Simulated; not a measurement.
# H_i (bond centre, by O) (0) in a 54-atom cell of CaO (Fm-3m)

Aim: the structure, spin and electronic states of H_i (bond centre, by O) in CaO (Fm-3m) with charge 0. The model is a cell of 54 host atoms with 1 H put in.

Method: plane-wave PAW DFT, r2SCAN; relaxation and single points of a defect supercell.

### Step 1. Starting point

The cell holds 55 atoms: 27 Ca, 27 O and 1 H. Cell: a = 10.173 Å, b = 10.173 Å, c = 10.173 Å, α = 60.0°, β = 60.0°, γ = 60.0°. It derives from CaO (space group Fm-3m). Nearest the centre at fractional (0.417, 0.583, 0.583): H55 at 0.00 Å, O28 at 1.20 Å, Ca35 at 1.20 Å, Ca51 at 2.68 Å, Ca47 at 2.68 Å, Ca29 at 2.68 Å, Ca33 at 2.68 Å, O16 at 2.68 Å.

Structure file:

```xyz
55
Lattice="0.0000 7.1931 7.1931 7.1931 0.0000 7.1931 7.1931 7.1931 0.0000" Properties=species:S:1:pos:R:3 pbc="T T T"
Ca    0.0000    0.0000    0.0000
O     2.3977    2.3977    2.3977
Ca    2.3977    2.3977    0.0000
O     4.7954    4.7954    2.3977
Ca    4.7954    4.7954    0.0000
O     7.1931    7.1931    2.3977
Ca    2.3977    0.0000    2.3977
O     4.7954    2.3977    4.7954
Ca    4.7954    2.3977    2.3977
O     7.1931    4.7954    4.7954
Ca    7.1931    4.7954    2.3977
O     9.5908    7.1931    4.7954
Ca    4.7954    0.0000    4.7954
O     7.1931    2.3977    7.1931
Ca    7.1931    2.3977    4.7954
O     9.5908    4.7954    7.1931
Ca    9.5908    4.7954    4.7954
O    11.9885    7.1931    7.1931
Ca    0.0000    2.3977    2.3977
O     2.3977    4.7954    4.7954
Ca    2.3977    4.7954    2.3977
O     4.7954    7.1931    4.7954
Ca    4.7954    7.1931    2.3977
O     7.1931    9.5908    4.7954
Ca    2.3977    2.3977    4.7954
O     4.7954    4.7954    7.1931
Ca    4.7954    4.7954    4.7954
O     7.1931    7.1931    7.1931
Ca    7.1931    7.1931    4.7954
O     9.5908    9.5908    7.1931
Ca    4.7954    2.3977    7.1931
O     7.1931    4.7954    9.5908
Ca    7.1931    4.7954    7.1931
O     9.5908    7.1931    9.5908
Ca    9.5908    7.1931    7.1931
O    11.9885    9.5908    9.5908
Ca    0.0000    4.7954    4.7954
O     2.3977    7.1931    7.1931
Ca    2.3977    7.1931    4.7954
O     4.7954    9.5908    7.1931
Ca    4.7954    9.5908    4.7954
O     7.1931   11.9885    7.1931
Ca    2.3977    4.7954    7.1931
O     4.7954    7.1931    9.5908
Ca    4.7954    7.1931    7.1931
O     7.1931    9.5908    9.5908
Ca    7.1931    9.5908    7.1931
O     9.5908   11.9885    9.5908
Ca    4.7954    4.7954    9.5908
O     7.1931    7.1931   11.9885
Ca    7.1931    7.1931    9.5908
O     9.5908    9.5908   11.9885
Ca    9.5908    9.5908    9.5908
O    11.9885   11.9885   11.9885
H     8.3919    7.1931    7.1931
```

Known beforehand: the electronic dielectric constant, 3.85, and the static one, 16.67, computed on the host (DFPT, PBEsol, on the r2SCAN cell), and a cell off the functional's own equilibrium shifts the ionic part.

The cell's shortest repeat is 10.2 Å.

Spin is on, and the cell's moment is fixed at 1 μB.

### Step 2. Geometry, r2SCAN

Each atom starts 0.05 Å or so off its site in a random direction: a symmetric start keeps its symmetry, and would miss off-centre moves and Jahn–Teller distortions. Forces are taken at one point at (¼, ¼, ¼). The electron count is odd, so at least one spin is unpaired; this run locks the moment at 1 μB.

Contents of q0_M1.relax/input.yaml:

```yaml
crystal:
  lattice:
    - [0.0, 2.39769239, 2.39769239]
    - [2.39769239, 0.0, 2.39769239]
    - [2.39769239, 2.39769239, 0.0]
  atoms:
    - { symbol: Ca, position: [0.0, 0.0, 0.0] }
    - { symbol: O, position: [0.5, 0.5, 0.5] }
  supercell: [3, 3, 3]
  defects:
    - { interstitial: { symbol: H, position: [0.416667, 0.583333, 0.583333] } }
basis:
  ecutwfc: 500
  xc_grid: 2
hamiltonian:
  xc: r2scan
  pseudopotentials: { kind: paw, paw: { folder: soft_1 } }
kpoints:
  mp_grid: { grid: [1, 1, 1], shift: [0.25, 0.25, 0.25] }
magnetization:
  spin_polarized: true
  initial_magnetization: 1
  spin_locking: { lock_magnetization: hard }
scf:
  occupations: { method: fixed }
  max_iter: 60
output:
  forces: true
  charged_corrections: { epsilon: 3.85, static_epsilon: 16.67 }
relax:
  f_tol: 0.02
  max_steps: 80
  random_displacement: { amplitude: 0.05, seed: 9170 }
checkpoint:
  write: "../q0_M1.relax.run"
  compress: false
  write_wavefunctions: true
  write_every: 100000
```

Started as:

```sh
dft run input.yaml --threads 4 --pin off --max-ram 7536MiB --backend cpu --events-out ev --progress --plain --runs-dir out
```

Numbers of over 12 decimals in the logs are rounded to 6 here.

The log of the run:

```text
[... repeated set-up lines and file paths are left out, and long positions are rounded to six places ...]
Warning: This run holds its total moment fixed (magnetization.spin_locking.lock_magnetization: hard) and mixes its density by anderson or broyden (scf.mixing.algorithm, typed or taken by auto). [...]
Engine: dft, aarch64-unknown-linux-gnu
Pseudopotentials: kind: paw
Pseudopotential: Ca, paw, valence charge 10, recommended cutoff 500 eV (meta_gga), soft_1/Ca.paw
Pseudopotential: O, paw, valence charge 6, recommended cutoff 500 eV (meta_gga), soft_1/O.paw
Pseudopotential: H, paw, valence charge 1, recommended cutoff 500 eV (meta_gga), soft_1/H.paw
Functional definition: r2SCAN
  parameter k0 = 0.174
  parameter k1 = 0.065
  parameter a1 = 4.9479
  exchange = r2scan_x(k0 = k0, k1 = k1, a1 = a1)
  correlation = r2scan_c
Crystal: 55 atoms, lattice volume = 744.345 Å³
Basis set: ecut = 500 eV, 18883 PW (Γ), exchange–correlation on 150×150×150 points (8 copies of the dense FFT grid, shifted against one another)
Bands: 272, of which v1, the nominal top of the filled ones, is band 217 counted from 1 (216 counted from 0)
Symmetry: 1 space group operations
k-points: 1
Non-local potential: Ca, projectors of the file, l = 0: 3, l = 1: 2, l = 2: 2
Non-local potential: O, projectors of the file, l = 0: 2, l = 1: 2, l = 2: 1
Non-local potential: H, projectors of the file, l = 0: 2, l = 1: 1
PAW form: soft (Blöchl's): semilocal exchange-correlation on the pseudo side does not see the compensation charge
PAW frozen core: Ca, regenerated for the run's functional (the file was generated under x = pbe(κ = 0.804, μ = 0.219515), c = pbe(β = 0.066725))
PAW frozen core: O, regenerated for the run's functional (the file was generated under x = pbe(κ = 0.804, μ = 0.219515), c = pbe(β = 0.066725))
PAW one-centre angular grid: Ca, 302 points (default); XC on 160 Gauss nodes
PAW one-centre angular grid: O, 302 points (default); XC on 160 Gauss nodes
PAW one-centre angular grid: H, 302 points (default); XC on 160 Gauss nodes
Initial density: superposition of atomic densities (chi_scale 0.1, normalization cell, long waves kept (reshape's long-wave potential 0.05 eV rms))
Starting moments: Σ|m| = 1 μB on 55 of 55 sites
Initial wavefunctions: pseudopotential atomic-orbital guess
Functional: x = r2scan, c = r2scan; τ floored in thin density (d = 2e-4 eV/Å³)
SCF iter   1: F=—  HF=-64651.315148 eV  |F-HF|=—  |Δ(HF+E_count)|=         —  Δρ=4.54e-2 (↑4.54e-2 ↓4.47e-2)  dr2=5.31e1  dr2_τ=3.41e-1  dr2_m=1.10e-2  M=1.000 μB ∫|m|=1.007 μB  β_m=1.20  ethr=3.10e-3  ⟨swp⟩=11.0  Hψ=3184  notcnv=0  defer=110
preconditioner: auto → Resta (q_TF=auto, 2.493 Å⁻¹)  ε∞=3.1  [insulator: Δε(μ)=0.037 eV  Ē_g=18.208 eV  n_scr=180 (ndim 8)  ℏωp=26.4 eV  f_vac=0.000  ε∞_Penn≈3.1]
spin=Collinear: Resta preconditioning applied to the charge; magnetization (m = ρ↑ − ρ↓) channel mixes plain (no charge-response kernel on spin).
SCF iter   2: F=—  HF=-64645.401373 eV  |F-HF|=—  |Δ(HF+E_count)|=    5.91e0  Δρ=1.93e-2 (↑1.93e-2 ↓1.92e-2)  dr2=1.14e1  dr2_τ=2.23e-1  dr2_m=3.89e-3  M=1.000 μB ∫|m|=1.042 μB  β_m=1.20  ethr=3.10e-3  ⟨swp⟩=4.0  Hψ=1223  notcnv=0  defer=107  κ⁻¹=1.0e0(r=1)
SCF iter   3: F=—  HF=-64645.113694 eV  |F-HF|=—  |Δ(HF+E_count)|=   2.88e-1  Δρ=1.33e-2 (↑1.33e-2 ↓1.21e-2)  dr2=5.00e0  dr2_τ=5.76e-2  dr2_m=3.76e-2  M=1.000 μB ∫|m|=1.066 μB  β_m=1.20  ethr=2.62e-3  ⟨swp⟩=2.0  Hψ=757  notcnv=0  defer=101  κ⁻¹=4.8e-2(r=2)
SCF iter   4: F=—  HF=-64646.039181 eV  |F-HF|=—  |Δ(HF+E_count)|=   9.25e-1  Δρ=7.17e-3 (↑6.44e-3 ↓7.17e-3)  dr2=1.40e0  dr2_τ=1.61e-2  dr2_m=1.14e-2  M=1.000 μB ∫|m|=1.084 μB  β_m=1.20  ethr=1.15e-3  ⟨swp⟩=3.0  Hψ=907  notcnv=0  defer=107  κ⁻¹=1.7e-2(r=3)
SCF iter   5: F=—  HF=-64646.466992 eV  |F-HF|=—  |Δ(HF+E_count)|=   4.28e-1  Δρ=8.09e-3 (↑8.09e-3 ↓3.38e-3)  dr2=8.37e-1  dr2_τ=2.63e-2  dr2_m=1.21e-1  M=1.000 μB ∫|m|=1.095 μB  β_m=1.20  ethr=3.23e-4  ⟨swp⟩=4.0  Hψ=1339  notcnv=0  defer=106  κ⁻¹=5.7e-3(r=4)
SCF iter   6: F=—  HF=-64646.508787 eV  |F-HF|=—  |Δ(HF+E_count)|=   4.18e-2  Δρ=4.86e-3 (↑4.86e-3 ↓2.68e-3)  dr2=3.82e-1  dr2_τ=8.40e-3  dr2_m=2.90e-2  M=1.000 μB ∫|m|=1.084 μB  β_m=1.20  ethr=1.93e-4  ⟨swp⟩=3.0  Hψ=1037  notcnv=0  defer=107  κ⁻¹=9.6e-4(r=5)
SCF iter   7: F=—  HF=-64646.517643 eV  |F-HF|=—  |Δ(HF+E_count)|=   8.86e-3  Δρ=1.94e-3 (↑1.94e-3 ↓1.55e-3)  dr2=5.93e-2  dr2_τ=1.62e-3  dr2_m=3.51e-3  M=1.000 μB ∫|m|=1.087 μB  β_m=1.20  ethr=8.83e-5  ⟨swp⟩=5.0  Hψ=1350  notcnv=0  defer=106  κ⁻¹=1.8e-4(r=6)
SCF iter   8: F=—  HF=-64646.529522 eV  |F-HF|=—  |Δ(HF+E_count)|=   1.19e-2  Δρ=9.98e-4 (↑9.98e-4 ↓5.12e-4)  dr2=1.71e-2  dr2_τ=3.34e-4  dr2_m=1.67e-3  M=1.000 μB ∫|m|=1.086 μB  β_m=1.20  ethr=1.37e-5  ⟨swp⟩=3.0  Hψ=928  notcnv=0  defer=107  κ⁻¹=1.0e-4(r=7)
SCF iter   9: F=—  HF=-64646.530995 eV  |F-HF|=—  |Δ(HF+E_count)|=   1.47e-3  Δρ=1.96e-4 (↑1.96e-4 ↓1.92e-4)  dr2=5.55e-4  dr2_τ=2.79e-5  dr2_m=1.19e-5  M=1.000 μB ∫|m|=1.084 μB  β_m=1.20  ethr=3.95e-6  ⟨swp⟩=4.0  Hψ=973  notcnv=0  defer=107  κ⁻¹=2.2e-5(r=8)
SCF iter  10: F=—  HF=-64646.532944 eV  |F-HF|=—  |Δ(HF+E_count)|=   1.95e-3  Δρ=1.39e-4 (↑1.39e-4 ↓1.35e-4)  dr2=2.04e-4  dr2_τ=1.30e-5  dr2_m=1.03e-6  M=1.000 μB ∫|m|=1.082 μB  β_m=1.20  ethr=1.28e-7  ⟨swp⟩=3.0  Hψ=874  notcnv=0  defer=107  κ⁻¹=1.5e-5(r=8)
SCF iter  11: F=—  HF=-64646.533219 eV  |F-HF|=—  |Δ(HF+E_count)|=   2.75e-4  Δρ=5.65e-5 (↑5.39e-5 ↓5.65e-5)  dr2=3.35e-5  dr2_τ=1.96e-6  dr2_m=6.75e-7  M=1.000 μB ∫|m|=1.082 μB  β_m=1.20  ethr=4.71e-8  ⟨swp⟩=2.0  Hψ=824  notcnv=0  defer=107  κ⁻¹=5.9e-6(r=8)
SCF iter  12: F=—  HF=-64646.533260 eV  |F-HF|=—  |Δ(HF+E_count)|=   4.09e-5  Δρ=1.18e-5 (↑1.18e-5 ↓9.85e-6)  dr2=2.17e-6  dr2_τ=4.87e-8  dr2_m=1.85e-7  M=1.000 μB ∫|m|=1.081 μB  β_m=1.20  ethr=2.31e-9  ⟨swp⟩=5.5  Hψ=1681  notcnv=0  κ⁻¹=1.1e-6(r=8)
SCF iter  13: F=-64646.533261 eV  HF=-64646.533261 eV  |F-HF|=6.20e-7  |Δ(HF+E_count)|=   7.42e-7  Δρ=5.65e-6 (↑5.65e-6 ↓5.06e-6)  dr2=4.99e-7  dr2_τ=1.55e-8  dr2_m=1.45e-8  M=1.000 μB ∫|m|=1.081 μB  ethr=5.00e-10  ⟨swp⟩=4.5  Hψ=1321  notcnv=0
SCF 1 converged in 13 iterations: F = -64646.533261 eV  dr2 = 4.99e-7
  greatest PAW one-centre occupation: 0.995 electrons in one spin orbital (limit 2), on the Ca atom at site 30 (counted from 0), in its partial waves of l = 0
relax step   1: F+E_penalty+E_count = -64646.53326117 eV  Δ(F+E_penalty+E_count) = +0.000e0 eV  max|allowed force component| = 1.734e1 eV/Å  Δτ_max = 0.0000 Å  (13 SCF iters, dr2 threshold 1.00e-5 eV, accepted)
[... the SCF cycles and remarks between the steps are left out from here to the last step ...]
[...]
relax step  14: F+E_penalty+E_count = -64653.38458799 eV  Δ(F+E_penalty+E_count) = +9.777e-4 eV  max|allowed force component| = 5.893e-2 eV/Å  Δτ_max = 0.0551 Å  (10 SCF iters, rejected (line search))
SCF iter   1: F=—  HF=-64653.379683 eV  |F-HF|=—  |Δ(HF+E_count)|=         —  Δρ=7.04e-4 (↑7.04e-4 ↓5.46e-4)  dr2=4.10e-3  dr2_τ=2.28e-3  dr2_m=1.69e-3  M=1.000 μB ∫|m|=1.115 μB  β_m=1.20  ethr=1.03e-5  ⟨swp⟩=5.0  Hψ=997  notcnv=0  defer=106
SCF iter   2: F=—  HF=-64653.384606 eV  |F-HF|=—  |Δ(HF+E_count)|=   4.92e-3  Δρ=2.55e-4 (↑2.55e-4 ↓2.19e-4)  dr2=1.09e-3  dr2_τ=1.88e-5  dr2_m=2.26e-5  M=1.000 μB ∫|m|=1.115 μB  β_m=1.20  ethr=9.47e-7  ⟨swp⟩=3.0  Hψ=1100  notcnv=0  defer=106  κ⁻¹=1.0e0(r=1)
SCF iter   3: F=—  HF=-64653.384951 eV  |F-HF|=—  |Δ(HF+E_count)|=   3.45e-4  Δρ=1.69e-4 (↑1.69e-4 ↓1.60e-4)  dr2=5.14e-4  dr2_τ=4.66e-6  dr2_m=7.16e-7  M=1.000 μB ∫|m|=1.114 μB  β_m=1.20  ethr=2.52e-7  ⟨swp⟩=2.0  Hψ=610  notcnv=0  defer=106  κ⁻¹=2.8e-2(r=2)
SCF iter   4: F=—  HF=-64653.385110 eV  |F-HF|=—  |Δ(HF+E_count)|=   1.59e-4  Δρ=7.85e-5 (↑5.40e-5 ↓7.85e-5)  dr2=8.58e-5  dr2_τ=1.06e-6  dr2_m=2.18e-6  M=1.000 μB ∫|m|=1.114 μB  β_m=1.20  ethr=1.19e-7  ⟨swp⟩=2.0  Hψ=695  notcnv=0  defer=98  κ⁻¹=9.0e-3(r=3)
SCF iter   5: F=—  HF=-64653.386691 eV  |F-HF|=—  |Δ(HF+E_count)|=   1.58e-3  Δρ=2.94e-5 (↑1.89e-5 ↓2.94e-5)  dr2=1.38e-5  dr2_τ=1.77e-7  dr2_m=5.18e-7  M=1.000 μB ∫|m|=1.114 μB  β_m=1.20  ethr=1.98e-8  ⟨swp⟩=2.5  Hψ=740  notcnv=0  defer=98  κ⁻¹=1.2e-3(r=4)
SCF iter   6: F=—  HF=-64653.386699 eV  |F-HF|=—  |Δ(HF+E_count)|=   8.00e-6  Δρ=1.25e-5 (↑1.25e-5 ↓1.16e-5)  dr2=3.45e-6  dr2_τ=6.37e-8  dr2_m=3.70e-8  M=1.000 μB ∫|m|=1.114 μB  β_m=1.20  ethr=3.20e-9  ⟨swp⟩=2.0  Hψ=741  notcnv=0  defer=98  κ⁻¹=4.3e-4(r=5)
SCF iter   7: F=—  HF=-64653.386700 eV  |F-HF|=—  |Δ(HF+E_count)|=   9.84e-7  Δρ=6.76e-6 (↑6.38e-6 ↓6.76e-6)  dr2=7.30e-7  dr2_τ=1.73e-8  dr2_m=1.26e-8  M=1.000 μB ∫|m|=1.114 μB  β_m=1.20  ethr=7.97e-10  ⟨swp⟩=2.0  Hψ=780  notcnv=0  defer=98  κ⁻¹=6.1e-5(r=6)
SCF iter   8: F=—  HF=-64653.386701 eV  |F-HF|=—  |Δ(HF+E_count)|=   7.26e-7  Δρ=2.77e-6 (↑2.77e-6 ↓2.75e-6)  dr2=9.19e-8  dr2_τ=2.70e-9  dr2_m=1.79e-9  M=1.000 μB ∫|m|=1.114 μB  β_m=1.20  ethr=2.31e-11  ⟨swp⟩=2.0  Hψ=1723  notcnv=0  κ⁻¹=6.4e-6(r=7)
SCF iter   9: F=-64653.386701 eV  HF=-64653.386701 eV  |F-HF|=3.74e-8  |Δ(HF+E_count)|=   1.25e-7  Δρ=1.50e-6 (↑1.49e-6 ↓1.50e-6)  dr2=3.01e-8  dr2_τ=7.64e-10  dr2_m=3.88e-10  M=1.000 μB ∫|m|=1.114 μB  ethr=2.12e-11  ⟨swp⟩=3.0  Hψ=1094  notcnv=0
SCF 15 converged in 9 iterations: F = -64653.386701 eV  dr2 = 3.01e-8
relax step  15: F+E_penalty+E_count = -64653.38670099 eV  Δ(F+E_penalty+E_count) = -1.135e-3 eV  max|allowed force component| = 2.825e-3 eV/Å  Δτ_max = 0.0182 Å  (9 SCF iters, accepted)
NSCF: frozen V_eff on 1 k-points
the band table was solved once a step of the walk had ended and its energy, with any forces and stress, was formed, with the checks that follow a solve (2435 applications of the Hamiltonian). They found nothing against the state; [...]
iter 1 solved again at ethr=6.95e-12 eV; its pass at ethr=3.10e-3 eV (dr2=3.01e-8 eV) is discarded
SCF iter   1: F=—  HF=-64653.386701 eV  |F-HF|=—  |Δ(HF+E_count)|=         —  Δρ=1.50e-6 (↑1.49e-6 ↓1.50e-6)  dr2=3.01e-8  dr2_τ=7.67e-10  dr2_m=3.93e-10  M=1.000 μB ∫|m|=1.114 μB  β_m=1.20  ethr=6.95e-12  ⟨swp⟩=1.0  Hψ=1510  notcnv=0
SCF iter   2: F=-64653.386701 eV  HF=-64653.386701 eV  |F-HF|=2.23e-8  |Δ(HF+E_count)|=   2.03e-8  Δρ=1.09e-6 (↑1.09e-6 ↓1.09e-6)  dr2=1.70e-8  dr2_τ=3.78e-10  dr2_m=2.31e-11  M=1.000 μB ∫|m|=1.114 μB  ethr=6.95e-12  ⟨swp⟩=2.5  Hψ=986  notcnv=0
SCF 16 converged in 2 iterations: F = -64653.386701 eV  dr2 = 1.70e-8
NSCF: frozen V_eff on 1 k-points
the band table was solved once a step of the walk had ended and its energy, with any forces and stress, was formed, with the checks that follow a solve (1738 applications of the Hamiltonian). They found nothing against the state; [...]
SCF converged after 2 iterations
Stability not checked: this state was not tested for a lower state beside it, because the mixer in use, unlike msr1, does not test its closes by its own steps (another_mixer; see scf.mixing.algorithm and scf.lower_state_search)
Magnetization: 1.0000 μB (217.0000 up, 216.0000 down)
Absolute magnetization: 1.1207 μB (∫|ρ↑−ρ↓|, with the PAW one-centre terms)
Spin contamination: 0.0058 ħ² per cell (⟨S²⟩ above its minimum at these occupations)
Per-site moments (μB) at R_I (Å): [(2.304636029823271e-5, 0.987765), (0.000109283, 0.981079), (7.78558221526423e-6, 0.987688), [... 52 left out ...]
Free energy (F): -64653.386701 eV
Harris-Foulkes:  -64653.386701 eV  (|F-HF|=2.23e-8)
Internal energy: -64653.386701 eV  (E = F + TS)
E sigma→0 (E₀):  -64653.386701 eV
Fermi energy:    8.372509 (↑ 8.372509, ↓ 7.370979) eV
--- Per-component energies (eV) ---
  E_band       = -3032.225981
  E_kinetic    = 11540.140414
  E_local      = -23939.246668  (includes V_loc(G=0)·N_el)
  E_nonlocal   = 3816.569923
  E_hartree    = 7940.419458
  E_xc         = -5414.950037
  E_vxc        = -7710.262398  (∫ρ·V_xc dr)
  E_paw        = -27967.588474  (= ΣΔE_a)
  E_vpaw       = -3093.495287  (= ΣTr[D̂ρ^β])
  E_aug_tail   = 0.007166  (compensation charges beyond the density's cutoff)
  E_vtau       = 473.221994  (kinetic-family band-sum trace: ∫τ·v_τ [+ j·A + Jᵃ·Aᵃ] dr)
  E_ewald      = -30621.918103
  E_core_change = -6.820380  (= ΣΔE_core)
  E_smearing   = -0.000000  (= −TS)
  E_closure    = 0.000000  (closes the sum)
  Σ components = -64653.386701   (vs F -64653.386701, Δ=0.00e0)
--- Forces (eV/Å), atoms counted from 1 ---
  atom   1  Ca    -0.00099516     0.00075827     0.00125611
  atom   2  O      0.00074241     0.00125186    -0.00016361
  [... 9 atoms left out ...]
  atom  12  O     -0.00027652     0.00064011     0.00045161
  [... 3 atoms left out ...]
  atom  16  O      0.00026503     0.00053697     0.00093041
  [... 11 atoms left out ...]
  atom  28  O      0.00003373     0.00156101     0.00001880
  atom  29  Ca    -0.00092724     0.00012408    -0.00105488
  [... 3 atoms left out ...]
  atom  33  Ca    -0.00101520     0.00155902     0.00113168
  atom  34  O     -0.00007876     0.00059926     0.00065079
  atom  35  Ca     0.00150932     0.00018302     0.00102752
  [... 11 atoms left out ...]
  atom  47  Ca    -0.00133289     0.00283787     0.00128205
  [... 3 atoms left out ...]
  atom  51  Ca    -0.00084647     0.00010876    -0.00060734
  [... 3 atoms left out ...]
  atom  55  H      0.00278008     0.00266376    -0.00110555
  max |Σ_I F_I| component: 4.76e-2 eV/Å
--- Band table (eV) ---
  k-point 0 ↑: bands = ["-31.5707", "-31.5291", "-31.5136", "-31.5135", [... 264 left out ...] "15.9043", "15.9070", "15.9091", "15.9317"]
  k-point 0 ↓: bands = ["-31.5680", "-31.5257", "-31.5108", "-31.5093", [... 264 left out ...] "15.9132", "15.9133", "15.9230", "15.9370"]
--- Relaxed structure (15 steps of the walk, 14 accepted, 0 SCFs on fresh bases) ---
  F+E_penalty+E_count = -64653.38670099 eV   max|allowed force component| = 2.825e-3 eV/Å
  atoms:
    - { symbol: Ca, position: [-0.000495, 0.003388, -0.003409] }
    - { symbol: O, position: [0.166173, 0.169977, 0.163458] }
    [... 9 atoms left out ...]
    - { symbol: O, position: [0.157536, 0.506319, 0.832752] }
    [... 3 atoms left out ...]
    - { symbol: O, position: [0.166149, 0.837042, 0.496418] }
    [... 11 atoms left out ...]
    - { symbol: O, position: [0.502428, 0.506201, 0.487860] }
    - { symbol: Ca, position: [0.331595, 0.335396, 0.661837] }
    [... 3 atoms left out ...]
    - { symbol: Ca, position: [0.332934, 0.670412, 0.329075] }
    - { symbol: O, position: [0.499377, 0.837022, 0.496423] }
    - { symbol: Ca, position: [0.331373, 0.674417, 0.661743] }
    [... 11 atoms left out ...]
    - { symbol: Ca, position: [0.670378, 0.335296, 0.661736] }
    [... 3 atoms left out ...]
    - { symbol: Ca, position: [0.666579, 0.670372, 0.329057] }
    [... 3 atoms left out ...]
    - { symbol: H, position: [0.416301, 0.420498, 0.746555] }
```

The job ended after 10 min (4 threads of Arm Neoverse V1, shared host; peak memory 3.2 GiB; 40 min of CPU time).

Step by step:

| step | energy less that of the first step (eV) | largest force component (eV/Å) |
| --- | --- | --- |
| 1 | 0.0000 | 17.3438 |
| 2 | -3.3108 | 10.6817 |
| 3 | -5.2726 | 5.2157 |
| 4 | -6.0286 | 0.9283 |
| 5 | -6.3212 | 0.6638 |
| 6 | -6.5281 | 0.6477 |
| 7 | -6.6566 | 0.4182 |
| 8 | -6.7061 | 0.2080 |
| 9 | -6.7170 | 0.2492 |
| 10 | -6.7599 | 0.1555 |
| 11 | -6.7923 | 0.1684 |
| 12 | -6.8165 | 0.1769 |
| 13 | -6.8523 | 0.0427 |
| 14 | -6.8513 | 0.0589 |
| 15 | -6.8534 | 0.0028 |

Relaxation step 14 was tried and not accepted.

The atoms that moved most (Å, from the sites as typed, ahead of the random displacement, the mean shift of all atoms taken out):

| atom | dx | dy | dz | length |
| --- | --- | --- | --- | --- |
| H55 | 0.004 | 1.178 | -1.173 | 1.663 |
| O28 | -0.042 | -0.063 | 0.063 | 0.098 |
| O12 | 0.042 | -0.063 | -0.020 | 0.078 |
| O30 | 0.042 | 0.019 | 0.063 | 0.078 |
| Ca35 | 0.021 | -0.043 | 0.042 | 0.064 |
| O24 | -0.042 | 0.019 | -0.020 | 0.050 |
| Ca47 | -0.021 | -0.002 | 0.041 | 0.046 |
| Ca29 | -0.019 | -0.041 | 0.003 | 0.045 |

The largest force component ends at 0.0028 eV/Å, within the tolerance of 0.02 eV/Å. The energy fell by 6.85 eV, counted from the randomly displaced start.

Neighbours of H55 at the end:

| atom | distance (Å) |
| --- | --- |
| Ca35 | 2.109 |
| Ca47 | 2.110 |
| Ca25 | 2.111 |
| Ca29 | 2.114 |
| O30 | 2.144 |
| O28 | 2.149 |
| O12 | 2.149 |
| O24 | 2.152 |

(Continued in part 2 of 2.)

[Logs are printed without paths, hosts, clocks, repeated set-up lines and the standing remarks that a program may print on its own settings, such as how far it seeks lower states.]

[Hosts, paths, dates, database ids (printed as entryN), source tags and the programs' standing remarks are cut or masked in the printed files.]

[A defect's name tells the site on which it was built; relaxed atoms can leave that site.]

[For some hosts the program warned that the k-mesh of the response run may be too coarse for force constants and the static dielectric constant; such warnings are not shown here.]
